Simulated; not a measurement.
# HfO2 (Fm-3m): in-plane stress against strain, fitted and tested on a withheld row

System: HfO2 (Fm-3m), 2 O and 1 Hf in the cell. From the study “HfO2 (Fm-3m): modes against biaxial strain in the (111) plane”.

Method: DFT PBEsol, scalar-relativistic, plane waves, PAW; PAW set soft_1. Settings shared by all rows: cutoff 420 eV. Spin-orbit coupling is left out, which can matter for the heavy elements here. The PAW files were made for PBE; the program adapts parts of them to the functional of the run, but their partial waves stay those of PBE, an approximation that was not tested in this session. Only the zone centre was solved, so an instability at another wavevector cannot show here.

Stress is positive in compression; energies are extrapolated to zero smearing, and E0 is that at rest; the axis is the normal of the plane; the edges not held and the atoms are relaxed in each cell.

Results; the value marked ? is withheld:

```csv
strain (%),in-plane stress (GPa)
-4,13.75
-3,10.07
-2,6.55
-1,3.19
0,0.00
1,?
2,-5.86
3,-8.57
4,-11.14
```

**Question.** Choose a law, fit it, and give the withheld in-plane stress (strain = 1 %).

**Law.** Hooke's law makes the stress proportional to the strain at first, and higher-order elasticity bends the line, so a cubic is fitted; stress is positive in compression. In symbols, σ = c0 + c1 x + c2 x² + c3 x³, x in %, with in-plane stress in GPa.

**Fit.** Least squares on 8 rows gives c0 = 0.013152, c1 = -3.0995, c2 = 0.081095 and c3 = -7.4608e-4.

```csv
strain (%),computed,fit,computed − fit
-4,13.75,13.756,-0.006
-3,10.07,10.062,0.008
-2,6.55,6.543,0.007
-1,3.19,3.194,-0.004
0,0.00,0.013,-0.013
2,-5.86,-5.867,0.007
3,-8.57,-8.576,0.006
4,-11.14,-11.135,-0.005
```

The slope at zero strain gives a biaxial modulus of −100 c1 = 310 GPa in the (111) plane.

**Prediction.** At strain = 1 % the law predicts -3.006 GPa. The computed value is -3.02 GPa, 0.014 below the prediction (0.5 % of it). The row lies between fitted rows, so this is an interpolation. The miss is 1.8 times the rms residual of the fit, 0.008.

Wall times in the study that this comes from, which may hold more runs than are used here (PBEsol, HfO2, 3 atoms, cutoff 420 eV), all on 4 threads of Intel Xeon Platinum 8559C (Emerald Rapids), shared host:

| run | k-mesh | runs | wall time |
| --- | --- | --- | --- |
| cell relaxation | 6×6×6 | 1 | 1.1 s |
| cell relaxation | 8×8×8 | 10 | 0.99 to 5 s each |
| DFPT phonons | 8×8×8 | 9 | 7.7 to 12 s each |

[Logs are printed without paths, hosts, clocks, repeated set-up lines and the standing remarks that a program may print on its own settings, such as how far it seeks lower states.]

[Hosts, paths, dates, database ids (printed as entryN), source tags and the programs' standing remarks are cut or masked in the printed files.]
